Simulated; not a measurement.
# Phonons of ZrO2 (Cubic zirconia, Fm-3m) against volume, part 3 of 3

Wanted: Grüneisen parameters and pressure coefficients of the modes of ZrO2 (Cubic zirconia, Fm-3m).

DFT LDA, scalar-relativistic, plane waves, PAW; PAW set soft_1.

So far, highest optical mode at the zone centre (no LO-TO term) (cm⁻¹): step 4 (zone-centre response at rest) 580; step 6 (volume ratio 1.06) 530.

The database entry behind the starting cell differs from later determinations by our own check (about 0.5 % short), so it need not match the best structure at ambient conditions.

### 8. Zone-centre modes of the member: 0.9 times the volume at rest

The zone-centre modes follow for 0.9 times the volume at rest, with the response to a field.

input.yaml reads:

```yaml
crystal:
  lattice:
    - [0.0, 2.4265035182, 2.4265035182]
    - [2.4265035182, 0.0, 2.4265035182]
    - [2.4265035182, 2.4265035182, 0.0]
  atoms:
    - { symbol: O, position: [0.25, 0.25, 0.25] }
    - { symbol: O, position: [0.75, 0.75, 0.75] }
    - { symbol: Zr, position: [0.0, 0.0, 0.0] }
kpoints:
  mp_grid: { grid: [8, 8, 8] }
hamiltonian:
  xc: lda
  pseudopotentials: { kind: paw, paw: { folder: soft_1 }, xc_functional: pbe }
scf:
  occupations: { method: fixed }
output:
  eigenvalues: true
phonons:
  method: dfpt
  dielectric: true
  rigid_motions: translations
```

Started as:

```
> dft run input.yaml --threads 4 --pin off --max-ram 10240MiB --backend cpu --events-out ev --progress --plain --runs-dir out
```

Numbers of over 12 decimals in the logs are rounded to 6 here.

What it wrote:

```text
[...]
Crystal: 3 atoms, lattice volume = 28.574 Å³
Basis set: ecut = 420 eV, 537 PW (Γ), exchange–correlation on 48×48×48 points (8 copies of the dense FFT grid, shifted against one another)
Bands: 16, of which v1, the nominal top of the filled ones, is band 12 counted from 1 (11 counted from 0)
Symmetry: 48 space group operations
k-points: 95 of 512 (irreducible under 4 space group operations, time reversal used)
[...]
optical modes at Γ + LO–TO along q̂ = [1.0000, 0.0000, 0.0000]:
      ω (cm⁻¹)  modes    IR ((D/Å)²/amu)
[...]
optical modes at Γ + LO–TO along q̂ = [0.0000, 1.0000, 0.0000]:
      ω (cm⁻¹)  modes    IR ((D/Å)²/amu)
[...]
750.97      1            32.6160
  optical modes at Γ + LO–TO along q̂ = [0.0000, 0.0000, 1.0000]:
      ω (cm⁻¹)  modes    IR ((D/Å)²/amu)
        374.52      2            65.2320
        677.94      3             0.0000
        750.97      1            32.6160
[key lines of the parts left out:]
SCF converged after 8 iterations
Free energy (F): -5193.258237 eV
Fermi energy:    14.215082 eV
```

Wall time 19 s (4 threads of Arm Neoverse N1, shared host); peak memory 0.46 GiB.

This step gave:

- sum-rule residual before enforcement: 1.94e-4 eV/Å²
- miss of the charge sum rule: 0.001326 e
- estimated error of the dielectric tensor: 0.01455
- estimated error of the Born charges: 0.01933 e
- highest optical mode at the zone centre (no LO-TO term): 677.9 cm⁻¹
- lowest optical zone-centre mode: 374.5 cm⁻¹
- mean high-frequency dielectric constant: 5.746
- largest Born charge (third of the trace): 5.787 e
- mean static dielectric constant: 23.10
- top of the zone-centre spectrum with the field: 751.0 cm⁻¹

Without the LO-TO term. Patterns of degenerate modes are one choice out of their space. Modes at Γ, with each element's share of the kinetic energy:

| mode | frequency (cm⁻¹) | symmetry | O % | Zr % |
| --- | --- | --- | --- | --- |
| 1 | 0.0 | acoustic | 26 | 74 |
| 2 | 0.0 | acoustic | 26 | 74 |
| 3 | 0.0 | acoustic | 26 | 74 |
| 4 | 374.5 | T1u | 74 | 26 |
| 5 | 374.5 | T1u | 74 | 26 |
| 6 | 374.5 | T1u | 74 | 26 |
| 7 | 677.9 | T2g | 100 | 0 |
| 8 | 677.9 | T2g | 100 | 0 |
| 9 | 677.9 | T2g | 100 | 0 |

Displacements in mode 4 (374.5 cm⁻¹), the largest set to 1:
```
O1   0.08  1.00  0.13
O2   0.08  1.00  0.13
Zr3 -0.03 -0.35 -0.05
```

Displacements in mode 8 (677.9 cm⁻¹), the largest set to 1:
```
O1   0.00  0.01 -1.00
O2   0.00 -0.01  1.00
Zr3  0.00  0.00  0.00
```

Transverse modes. Lines of the infrared spectrum (strongest = 100):

```
position (cm⁻¹)  label  relative intensity
            374    T1u                 100
            678    T2g                 0.0
```

Without the LO-TO term the lowest optical mode is real, 375 cm⁻¹, and the highest lies at 677.9 cm⁻¹.

Between step 4 and this run (volume ratio 0.9) the value for the highest optical mode at the zone centre (no LO-TO term) moves from 580 cm⁻¹ to 678 cm⁻¹ (+17 %).

### 9. The series together

The members are set side by side, also those not shown above.

Each row is one cell with its response, relaxed at fixed volume as far as symmetry leaves anything free; energies are extrapolated to zero smearing, and E0 is that at rest; shape and atoms are relaxed in each cell where symmetry leaves them free. State of the crystal along the series:

```csv
volume ratio,V (Å³/atom),pressure (GPa),E - E0 (meV/atom),gap on mesh (eV),ε∞,ε0,"largest Born charge in size, a third of the trace (e)","top mode with the field, highest of q along x, y and z (cm⁻¹)"
0.9,9.525,35.47,107,3.613,5.746,23.1,5.787,751
0.92,9.736,26.82,65.98,3.562,5.751,24.93,5.776,732.3
0.94,9.948,19.03,35.71,3.509,5.759,27.11,5.766,714.3
0.96,10.16,12.01,15.37,3.455,5.769,29.75,5.757,697
0.98,10.37,5.694,3.696,3.402,5.784,33.02,5.75,680.2
0.99,10.48,2.771,0.9116,3.377,5.792,34.95,5.746,672
1,10.58,-0.003864,0,3.351,5.801,37.14,5.743,664
1.02,10.79,-5.14,3.467,3.299,5.822,42.51,5.738,648.3
1.04,11.01,-9.769,13.38,3.247,5.846,49.77,5.734,633.1
1.06,11.22,-13.94,29.04,3.195,5.872,60.12,5.73,618.5
```

Without the LO-TO term; each mode is tracked from rest by its pattern, and modes that stay within 0.3 cm⁻¹ of each other stand once; shape and atoms are relaxed in each cell where symmetry leaves them free. Optical modes along the series:

```
V (Å³/atom)  mode 4 T1u (cm⁻¹)  mode 7 T2g (cm⁻¹)
      9.525              374.5              677.9
      9.736              351.7              656.8
      9.948              329.2              636.5
      10.16              306.9                617
      10.37              284.7              598.3
      10.48              273.6              589.2
      10.58              262.4              580.3
      10.79              239.9                563
      11.01                217              546.4
      11.22              193.3              530.4
```

From cubic fits (parabolas where under five rows exist) of ln ω and P against ln V through the rows within about 4 % of rest: γ = −d ln ω / d ln V and dω/dP = γ ω / B. Slopes at rest:

| mode | fitted frequency at rest (cm⁻¹) | Grüneisen parameter γ | dω/dP (cm⁻¹/GPa) |
| --- | --- | --- | --- |
| mode 4 T1u | 262.4 | 4.25 | 4.13 |
| mode 7 T2g | 580.3 | 1.52 | 3.26 |

### 10. What came out

- members: 10
- highest optical mode at the zone centre (no LO-TO term), at rest: 580.3 cm⁻¹
- bulk modulus at rest: 270 GPa
- mode 4 T1u, γ: 4.25
- mode 7 T2g, γ: 1.52

What this shows: The series spans -13.9 to 35.5 GPa, and the slope at rest gives a bulk modulus of 270 GPa. Among the modes in the table of slopes γ runs from 1.52 (mode 7 T2g) to 4.25 (mode 4 T1u). ε∞ is 5.80 at rest, with d ln ε∞ / d ln V = 0.17. One k mesh and one cutoff serve the ground states and modes of all volumes; the field response picks its own mesh. These are harmonic frequencies at zero temperature: anharmonic shifts, linewidths and thermal expansion are left out. The PAW files were made for PBE; the program adapts parts of them to the functional of the run, but their partial waves stay those of PBE, an approximation that was not tested in this session. Only the zone centre was solved, so an instability at another wavevector cannot show here. The cubic phase of this oxide is a high-temperature one, known to be unstable at zero temperature to an oxygen mode at X.

[Logs are printed without paths, hosts, clocks, repeated set-up lines and the standing remarks that a program may print on its own settings, such as how far it seeks lower states.]

[Hosts, paths, dates, database ids (printed as entryN), source tags and the programs' standing remarks are cut or masked in the printed files.]
